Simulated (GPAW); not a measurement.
## Cost against accuracy in the optics of PbI2

Settings are changed, step by step, from a base run on PbI2.

Program: GPAW 26.7.0. Level of theory: DFT, LDA, plane-wave PAW (GPAW data sets), scalar-relativistic, RPA, optical limit. Results are calculated unless marked as measured.

### Step 1. Set-up

Symmetry: P-3m1, No. 164, trigonal system. Conventional cell: a = 4.555 Å, b = 4.555 Å, c = 6.977 Å, α = 90.00°, β = 90.00°, γ = 120.00°. Nearest to Pb lie 6 I at 3.21 Å. I has 3 Pb at 3.21 Å nearest. Farther neighbours and most contacts between anions are not listed.

Coordinates:

```
Pb I
1.0
     4.55500    0.00000    0.00000
    -2.27750    3.94475    0.00000
     0.00000    0.00000    6.97700
Pb I
1 2
Direct
  0.00000 0.00000 0.00000
  0.66667 0.33333 0.73500
  0.33333 0.66667 0.26500
```

### Step 2. Ground state

The self-consistent density comes first; it also tells whether there is a gap, which decides the occupations and the need for a Drude term.

This step: DFT, LDA, plane-wave PAW (GPAW data sets), scalar-relativistic, ground state (GPAW 26.7.0).

Input file gs.py:

```python
from ase import Atoms
from ase.dft.bandgap import bandgap
from gpaw import GPAW, PW, FermiDirac

atoms = Atoms(['Pb', 'I', 'I'],
              cell=[[4.554999999978, 0.000000000000, 0.000000000000],
                    [-2.277499999989, 3.944745714219, 0.000000000000],
                    [0.000000000000, 0.000000000000, 6.977000000000]],
              scaled_positions=[[0.000000000000, 0.000000000000, 0.000000000000],
                                [0.666666666667, 0.333333333333, 0.735000000000],
                                [0.333333333333, 0.666666666667, 0.265000000000]],
              pbc=[True, True, True])
atoms.calc = GPAW(mode=PW(500), xc='LDA', kpts={'size': (6, 6, 4), 'gamma': True},
                  occupations=FermiDirac(0.05), maxiter=150, txt='gs.txt')
print('energy (eV)', atoms.get_potential_energy())
print('Fermi level (eV)', atoms.calc.get_fermi_level())
print('valence electrons', atoms.calc.get_number_of_electrons())
print('gap (eV)', bandgap(atoms.calc, output=None)[0])
print('direct gap (eV)', bandgap(atoms.calc, direct=True, output=None)[0])
atoms.calc.write('gs.gpw')
```

Launch:

```sh
$ OMP_NUM_THREADS=1 python gs.py
```

Numbers of over 12 decimals in the logs are rounded to 6 here.

The program printed:

```text
__  _  _
 | _ |_)|_||  |
 |__||  | ||/\| - 26.7.0

Versions:
  Python: 3.12.14
  ASE:    3.29.0
  Numpy:  2.5.5
  Scipy:  1.18.1
  Libxc:  7.0.0

Input parameters:
  mode=PW(ecut=500.0),
  kpts=MonkhorstPack(size=(6, 6, 4), gamma=True),
  maxiter=150,
  occupations=Occupations(name='fermi-dirac', width=0.05, fixmagmom=False),
  xc=XC(name='LDA')

Diagonalizing LCAO Hamiltonian
Converting LCAO to pw mode

             I
[...]
|          6 |        -9.146 |     2.000 |
|          7 |        -4.562 |     2.000 |
[...]
|         15 |         5.644 |     0.000 |
|         16 |         5.644 |     0.000 |

Gap: 2.019 eV
Transition (v -> c):
  (s=0, k=2, n=13, [0.00, 0.00, 0.50]) -> (s=0, k=2, n=14, [0.00, 0.00, 0.50])
No difference between direct/indirect transitions

--- standard output ---
energy (eV) -10.256303
Fermi level (eV) 3.480789
valence electrons 28.0
gap (eV) 2.018675
direct gap (eV) 2.018675
[key lines of the parts left out:]
Converged in 8 steps
Free energy:     -10.256303
dipole moment: (-9.675155, -16.757860, -29.639322)  # |e|*Ang
```

The job ended after 14 s (1 thread of Arm Neoverse V2, shared host; peak memory 0.18 GiB).

This step gave:

- energy: -10.26 eV
- Fermi energy: 3.481 eV
- gap on the k-mesh: 2.019 eV
- direct gap on the mesh: 2.019 eV
- electrons: 28

There is a gap, 2.02 eV on this mesh (points off the mesh can give less), so no carriers' term is needed.

### Step 3. Bands for the response

At the fixed density, many empty bands are solved on the mesh of the response, since the spectrum sums over them.

This step: DFT, LDA, plane-wave PAW (GPAW data sets), scalar-relativistic, bands at fixed density (GPAW 26.7.0).

Input file nscf.py:

```python
from ase.dft.bandgap import bandgap
from gpaw import GPAW, FermiDirac

calc = GPAW('gs.gpw').fixed_density(kpts={'size': (12, 12, 6), 'gamma': True}, nbands=78, convergence={'bands': 72},
                                    occupations=FermiDirac(0.001), txt='nscf.txt')
print('gap (eV)', bandgap(calc, output=None)[0])
print('direct gap (eV)', bandgap(calc, direct=True, output=None)[0])
print('top band over the Fermi level (eV)', min(calc.get_eigenvalues(kpt=k)[71] for k in range(len(calc.get_ibz_k_points()))) - calc.get_fermi_level())
calc.write('full.gpw', mode='all')
```

Launch:

```sh
$ OMP_NUM_THREADS=1 python nscf.py
```

The program printed:

```text
Diagonalizing LCAO Hamiltonian
Converting LCAO to pw mode
convergence criteria:
- Maximum integral of absolute [eigenst]ate change: 4e-08 eV^2 / valence electron
maximum number of iterations: 150

SCF iterations
|iter     |      energy | eigst |  dens |
|iter:   1||             | +3.85 |       |
|iter:   2||             | +2.60 |       |
|iter:   3||             | +1.70 |       |
[...]
|iter:  20||             | -6.81 |       |
|iter:  21||             | -7.15 |       |
|iter:  22||             | -7.44c|       |
SCF steps: 22
  __  _  _
 | _ |_)|_||  |
 |__||  | ||/\| - 26.7.0

Versions:
  Python: 3.12.14
  ASE:    3.29.0
  Numpy:  2.5.5
  Scipy:  1.18.1
  Libxc:  7.0.0

Input parameters:
  mode=PW(ecut=500.0),
  convergence={'bands': 72},
  gpts=array([24, 24, 36]),
  kpts=MonkhorstPack(size=(12, 12, 6), gamma=True),
  maxiter=150,
  nbands=78,
  occupations=Occupations(name='fermi-dirac', width=0.001, fixmagmom=False),
  parallel={},
  xc=XC(name='LDA')

--- standard output ---
gap (eV) 2.018675
direct gap (eV) 2.018675
top band over the Fermi level (eV) 29.295273
```

The job ended after 12 min (1 thread; peak memory 0.63 GiB).

### Step 4. Dielectric function, RPA

Local fields let the induced charge screen the field inside the cell, which as a rule lowers ε, most along directions where the density is uneven.

This step: DFT, LDA, plane-wave PAW (GPAW data sets), scalar-relativistic, RPA, optical limit (GPAW 26.7.0).

Input file df.py:

```python
from gpaw.response.df import DielectricFunction

df = DielectricFunction('full.gpw', frequencies={'type': 'nonlinear', 'domega0': 0.03, 'omega2': 8},
                        ecut=80,
                        eta=0.1,
                        nbands=72,
                        txt='df.txt')
for direction in ['x', 'z']:
    df.get_dielectric_function(xc='RPA', direction=direction, filename=f'df_{direction}.csv')
```

Launch:

```sh
$ OMP_NUM_THREADS=1 python df.py
```

The program printed:

```text
Using integrator: PointIntegrator
NonLinearFrequencyDescriptor(from 0.000 to 49.462 eV, 464 points)
Nonperiodic BCs:  [False False False]
Using integrator: PointIntegrator
NonLinearFrequencyDescriptor(from 0.000 to 49.462 eV, 464 points)
Nonperiodic BCs:  [False False False]

Calculating chi0 body with:
    Ground state adapter containing:
    Number of spins: 1
    Number of kpoints: 864
    Number of irreducible kpoints: 100
    Number of completely occupied states: 14
    Number of partially occupied states: 14

    Linear response parametrization:
    q_c: [0.0, 0.0, 0.0]
[...]
Calculating chi0 optical extensions with:
    Ground state adapter containing:
    Number of spins: 1
    Number of kpoints: 864
    Number of irreducible kpoints: 100
    Number of completely occupied states: 14
    Number of partially occupied states: 14

    Linear response parametrization:
    Number of frequency points: 464
    Planewave cutoff: 80.0
    Number of bands: 72
    Number of planewaves: 197
    Broadening (eta): 0.1
Integrating chi0 head and wings.

Symmetries of q_c:
    Direct symmetries (Uq -> q): 12
    Indirect symmetries (TUq -> q): 0
In total 12 allowed symmetries.

100 groups of equivalent kpoints. 88.425926% reduction.

Integral kind: spectral function wings
```

Run time: 79 s. Hardware: 1 thread; peak memory 1.1 GiB.

Read-outs, printed or worked out from the files:

| Property | Result |
| --- | --- |
| electronic dielectric constant ε∞, mean over x, y and z (by symmetry where fewer were run) | 6.033 |
| main peak of Im epsilon, first axis | 3.862 eV |

The Im ε has structure finer than the step of the table below, so its rows give means over 0.5 eV, whole bins alone (the curve runs from 0 to 15.0 eV). Peaks (eV: height): E ∥ x 3.85: 14.2, 7.67: 3.32; E ∥ z 4.16: 6.35, 6.44: 7.51, 7.79: 3.99.

Values under the direct gap are tails of Lorentzian lines. The Im ε by photon energy; means over each step:

| photon energy (eV) | E ∥ x | E ∥ z |
| --- | --- | --- |
| 0.5 | 0.0339 | 0.0162 |
| 1.0 | 0.0766 | 0.0361 |
| 1.5 | 0.145 | 0.0683 |
| 2.0 | 0.305 | 0.182 |
| 2.5 | 1.19 | 0.555 |
| 3.0 | 5.36 | 1.53 |
| 3.5 | 12.5 | 3.63 |
| 4.0 | 13.9 | 5.73 |
| 4.5 | 10.4 | 5.87 |
| 5.0 | 6.31 | 4.93 |
| 5.5 | 3.49 | 4.51 |
| 6.0 | 2.14 | 4.72 |
| 6.5 | 1.48 | 6.59 |
| 7.0 | 1.56 | 3.06 |
| 7.5 | 2.90 | 2.78 |
| 8.0 | 2.58 | 3.46 |
| 8.5 | 2.07 | 3.26 |
| 9.0 | 1.95 | 2.68 |
| 9.5 | 1.69 | 2.30 |
| 10.0 | 1.59 | 2.02 |
| 10.5 | 1.49 | 1.89 |
| 11.0 | 1.41 | 1.62 |
| 11.5 | 1.51 | 1.34 |
| 12.0 | 1.67 | 1.44 |
| 12.5 | 1.13 | 1.45 |
| 13.0 | 0.795 | 0.933 |
| 13.5 | 0.623 | 0.670 |
| 14.0 | 0.514 | 0.551 |
| 14.5 | 0.473 | 0.451 |

### Step 5. Fewer bands

Against step 4, at the same geometry, the band count changes.

How many empty bands does the window need?

Changes to df.py since step 4:

```diff
@@ -5,5 +5,5 @@
                         eta=0.1,
-                        nbands=72,
+                        nbands=33,
                         txt='df.txt')
-for direction in ['x', 'z']:
+for direction in ['x']:
     df.get_dielectric_function(xc='RPA', direction=direction, filename=f'df_{direction}.csv')
```

Launch:

```sh
$ OMP_NUM_THREADS=1 python df.py
```

The program printed:

```text
Using integrator: PointIntegrator
NonLinearFrequencyDescriptor(from 0.000 to 32.111 eV, 403 points)
Nonperiodic BCs:  [False False False]
Using integrator: PointIntegrator
NonLinearFrequencyDescriptor(from 0.000 to 32.111 eV, 403 points)
Nonperiodic BCs:  [False False False]

Calculating chi0 body with:
    Ground state adapter containing:
    Number of spins: 1
    Number of kpoints: 864
    Number of irreducible kpoints: 100
    Number of completely occupied states: 14
    Number of partially occupied states: 14

    Linear response parametrization:
    q_c: [0.0, 0.0, 0.0]
[...]
Calculating chi0 optical extensions with:
    Ground state adapter containing:
    Number of spins: 1
    Number of kpoints: 864
    Number of irreducible kpoints: 100
    Number of completely occupied states: 14
    Number of partially occupied states: 14

    Linear response parametrization:
    Number of frequency points: 403
    Planewave cutoff: 80.0
    Number of bands: 33
    Number of planewaves: 197
    Broadening (eta): 0.1
Integrating chi0 head and wings.

Symmetries of q_c:
    Direct symmetries (Uq -> q): 12
    Indirect symmetries (TUq -> q): 0
In total 12 allowed symmetries.

100 groups of equivalent kpoints. 88.425926% reduction.

Integral kind: spectral function wings
```

Wall time 36 s (1 thread); peak memory 0.96 GiB.

Read-outs, printed or worked out from the files:

| Item | Value |
| --- | --- |
| electronic dielectric constant ε∞ along x | 6.577 |
| main peak of Im epsilon, first axis | 3.865 eV |

The runs together. The Im ε by photon energy; read off at these points:

| photon energy (eV) | base run | fewer bands |
| --- | --- | --- |
| 0.00 | 0 | 0 |
| 0.50 | 0.0336 | 0.0332 |
| 1.00 | 0.0756 | 0.0749 |
| 1.50 | 0.142 | 0.141 |
| 2.00 | 0.287 | 0.284 |
| 2.50 | 0.964 | 0.951 |
| 3.00 | 5.13 | 5.05 |
| 3.50 | 12.9 | 12.7 |
| 3.85 | 14.2 | 14.0 |
| 4.00 | 13.7 | 13.5 |
| 4.50 | 10.7 | 10.8 |
| 5.00 | 6.42 | 6.56 |
| 5.50 | 3.40 | 3.53 |
| 6.00 | 2.30 | 2.36 |
| 6.50 | 1.53 | 1.51 |
| 7.00 | 1.44 | 1.40 |
| 7.50 | 2.97 | 2.86 |
| 7.67 | 3.32 | 3.25 |
| 8.00 | 2.53 | 2.52 |
| 8.50 | 2.06 | 2.04 |
| 9.00 | 1.94 | 1.95 |
| 9.50 | 1.65 | 1.66 |
| 10.00 | 1.56 | 1.58 |
| 10.50 | 1.48 | 1.52 |
| 11.00 | 1.40 | - |
| 11.50 | 1.51 | - |
| 12.00 | 1.69 | - |
| 12.50 | 1.08 | - |
| 13.00 | 0.837 | - |
| 13.50 | 0.624 | - |
| 14.00 | 0.506 | - |
| 14.50 | 0.465 | - |

ε∞ along x goes from 6.62 to 6.58 and the main peak hardly moves (3.862 to 3.865 eV), at about the same cost with the bands' step included (this step alone took 36 s, against 79 s). The two runs hold different numbers of directions, so their times don't compare closely.

### Step 6. Scissors of 1 eV

A scissors shift moves all empty bands up rigidly, as a cheap stand-in for the quasiparticle correction.

Changes to df.py since step 5:

```diff
@@ -5,3 +5,4 @@
                         eta=0.1,
-                        nbands=33,
+                        nbands=72,
+                        eshift=1,
                         txt='df.txt')
```

Launch:

```sh
$ OMP_NUM_THREADS=1 python df.py
```

The program printed:

```text
Using integrator: PointIntegrator
NonLinearFrequencyDescriptor(from 0.000 to 49.462 eV, 464 points)
Nonperiodic BCs:  [False False False]
Using integrator: PointIntegrator
NonLinearFrequencyDescriptor(from 0.000 to 49.462 eV, 464 points)
Nonperiodic BCs:  [False False False]

Calculating chi0 body with:
    Ground state adapter containing:
    Number of spins: 1
    Number of kpoints: 864
    Number of irreducible kpoints: 100
    Number of completely occupied states: 14
    Number of partially occupied states: 14

    Linear response parametrization:
    q_c: [0.0, 0.0, 0.0]
[...]
Calculating chi0 optical extensions with:
    Ground state adapter containing:
    Number of spins: 1
    Number of kpoints: 864
    Number of irreducible kpoints: 100
    Number of completely occupied states: 14
    Number of partially occupied states: 14

    Linear response parametrization:
    Number of frequency points: 464
    Planewave cutoff: 80.0
    Number of bands: 72
    Number of planewaves: 197
    Broadening (eta): 0.1
Integrating chi0 head and wings.

Symmetries of q_c:
    Direct symmetries (Uq -> q): 12
    Indirect symmetries (TUq -> q): 0
In total 12 allowed symmetries.

100 groups of equivalent kpoints. 88.425926% reduction.

Integral kind: spectral function wings
```

It took 72 s on 1 thread; peak memory 1.1 GiB.

Read-outs, printed or worked out from the files:

| Item | Value |
| --- | --- |
| electronic dielectric constant ε∞ along x | 5.633 |
| main peak of Im epsilon, first axis | 4.861 eV |

The runs together. The Im ε by photon energy; read off at these points:

| photon energy (eV) | base run | scissors of 1 eV |
| --- | --- | --- |
| 0.00 | 0 | 0 |
| 0.50 | 0.0336 | 0.0165 |
| 1.00 | 0.0756 | 0.0354 |
| 1.50 | 0.142 | 0.0598 |
| 2.00 | 0.287 | 0.0959 |
| 2.50 | 0.964 | 0.159 |
| 3.00 | 5.13 | 0.301 |
| 3.50 | 12.9 | 0.981 |
| 3.85 | 14.2 | 3.35 |
| 4.00 | 13.7 | 5.16 |
| 4.50 | 10.7 | 13.0 |
| 4.84 | 7.47 | 14.3 |
| 5.00 | 6.42 | 13.8 |
| 5.50 | 3.40 | 10.8 |
| 6.00 | 2.30 | 6.51 |
| 6.50 | 1.53 | 3.47 |
| 7.00 | 1.44 | 2.33 |
| 7.50 | 2.97 | 1.54 |
| 7.67 | 3.32 | 1.43 |
| 8.00 | 2.53 | 1.46 |
| 8.50 | 2.06 | 2.99 |
| 9.00 | 1.94 | 2.55 |
| 9.50 | 1.65 | 2.06 |
| 10.00 | 1.56 | 1.97 |
| 10.50 | 1.48 | 1.67 |
| 11.00 | 1.40 | 1.58 |
| 11.50 | 1.51 | 1.51 |
| 12.00 | 1.69 | 1.42 |
| 12.50 | 1.08 | 1.53 |
| 13.00 | 0.837 | 1.71 |
| 13.50 | 0.624 | 1.11 |
| 14.00 | 0.506 | 0.849 |
| 14.50 | 0.465 | 0.638 |

ε∞ along x goes from 6.62 to 5.63 and the main peak goes from 3.86 to 4.86 eV, at about the same cost with the bands' step included (this step alone took 72 s, against 79 s). The two runs hold different numbers of directions, so their times don't compare closely.

### Step 7. Long-range kernel, α = 0.1 with scissors of 1 eV

The long-range kernel −α/q² adds an attraction of electron and hole with one typed parameter; it suits continuum excitons, not bound series.

This step: DFT, LDA, plane-wave PAW (GPAW data sets), scalar-relativistic, linear-response TDDFT with the long-range kernel, α = 0.1, optical limit (GPAW 26.7.0).

Changes to df.py since step 6:

```diff
@@ -9,2 +9,2 @@
 for direction in ['x']:
-    df.get_dielectric_function(xc='RPA', direction=direction, filename=f'df_{direction}.csv')
+    df.get_dielectric_function(xc='LR0.1', direction=direction, filename=f'df_{direction}.csv')
```

Launch:

```sh
$ OMP_NUM_THREADS=1 python df.py
```

The program printed:

```text
Using integrator: PointIntegrator
NonLinearFrequencyDescriptor(from 0.000 to 49.462 eV, 464 points)
Nonperiodic BCs:  [False False False]
Using integrator: PointIntegrator
NonLinearFrequencyDescriptor(from 0.000 to 49.462 eV, 464 points)
Nonperiodic BCs:  [False False False]

Calculating chi0 body with:
    Ground state adapter containing:
    Number of spins: 1
    Number of kpoints: 864
    Number of irreducible kpoints: 100
    Number of completely occupied states: 14
    Number of partially occupied states: 14

    Linear response parametrization:
    q_c: [0.0, 0.0, 0.0]
[...]
Calculating chi0 optical extensions with:
    Ground state adapter containing:
    Number of spins: 1
    Number of kpoints: 864
    Number of irreducible kpoints: 100
    Number of completely occupied states: 14
    Number of partially occupied states: 14

    Linear response parametrization:
    Number of frequency points: 464
    Planewave cutoff: 80.0
    Number of bands: 72
    Number of planewaves: 197
    Broadening (eta): 0.1
Integrating chi0 head and wings.

Symmetries of q_c:
    Direct symmetries (Uq -> q): 12
    Indirect symmetries (TUq -> q): 0
In total 12 allowed symmetries.

100 groups of equivalent kpoints. 88.425926% reduction.

Integral kind: spectral function wings
```

Wall time 71 s (1 thread); peak memory 1.1 GiB.

Numbers from this step:

```
electronic dielectric constant ε∞ along x : 5.815
main peak of Im epsilon, first axis       : 4.816 eV
```

The runs together. Table of Im ε by photon energy; read off at these points:

| photon energy (eV) | base run | long-range kernel, α = 0.1 with scissors of 1 eV |
| --- | --- | --- |
| 0.00 | 0 | 0 |
| 0.50 | 0.0336 | 0.0179 |
| 1.00 | 0.0756 | 0.0383 |
| 1.50 | 0.142 | 0.0650 |
| 2.00 | 0.287 | 0.105 |
| 2.50 | 0.964 | 0.175 |
| 3.00 | 5.13 | 0.339 |
| 3.50 | 12.9 | 1.15 |
| 3.85 | 14.2 | 4.07 |
| 4.00 | 13.7 | 6.32 |
| 4.50 | 10.7 | 14.7 |
| 4.79 | 7.61 | 15.1 |
| 5.00 | 6.42 | 14.1 |
| 5.50 | 3.40 | 10.0 |
| 6.00 | 2.30 | 6.02 |
| 6.50 | 1.53 | 3.24 |
| 7.00 | 1.44 | 2.23 |
| 7.50 | 2.97 | 1.51 |
| 7.67 | 3.32 | 1.40 |
| 8.00 | 2.53 | 1.45 |
| 8.50 | 2.06 | 2.99 |
| 9.00 | 1.94 | 2.51 |
| 9.50 | 1.65 | 2.03 |
| 10.00 | 1.56 | 1.93 |
| 10.50 | 1.48 | 1.65 |
| 11.00 | 1.40 | 1.56 |
| 11.50 | 1.51 | 1.49 |
| 12.00 | 1.69 | 1.40 |
| 12.50 | 1.08 | 1.52 |
| 13.00 | 0.837 | 1.69 |
| 13.50 | 0.624 | 1.08 |
| 14.00 | 0.506 | 0.831 |
| 14.50 | 0.465 | 0.626 |

ε∞ along x goes from 6.62 to 5.82 and the main peak goes from 3.86 to 4.82 eV, at about the same cost with the bands' step included (this step alone took 71 s, against 79 s). Kernel and scissors change together here, so their effects are mixed. The two runs hold different numbers of directions, so their times don't compare closely.

(Continued in part 2 of 2.)

[Machine, clock and banner lines and Python warnings are left out of the logs.]

[Logs are printed without paths, hosts, clocks, repeated set-up lines and the standing remarks that a program may print on its own settings, such as how far it seeks lower states.]

[Hosts, paths, dates, database ids (printed as entryN), source tags and the programs' standing remarks are cut or masked in the printed files.]
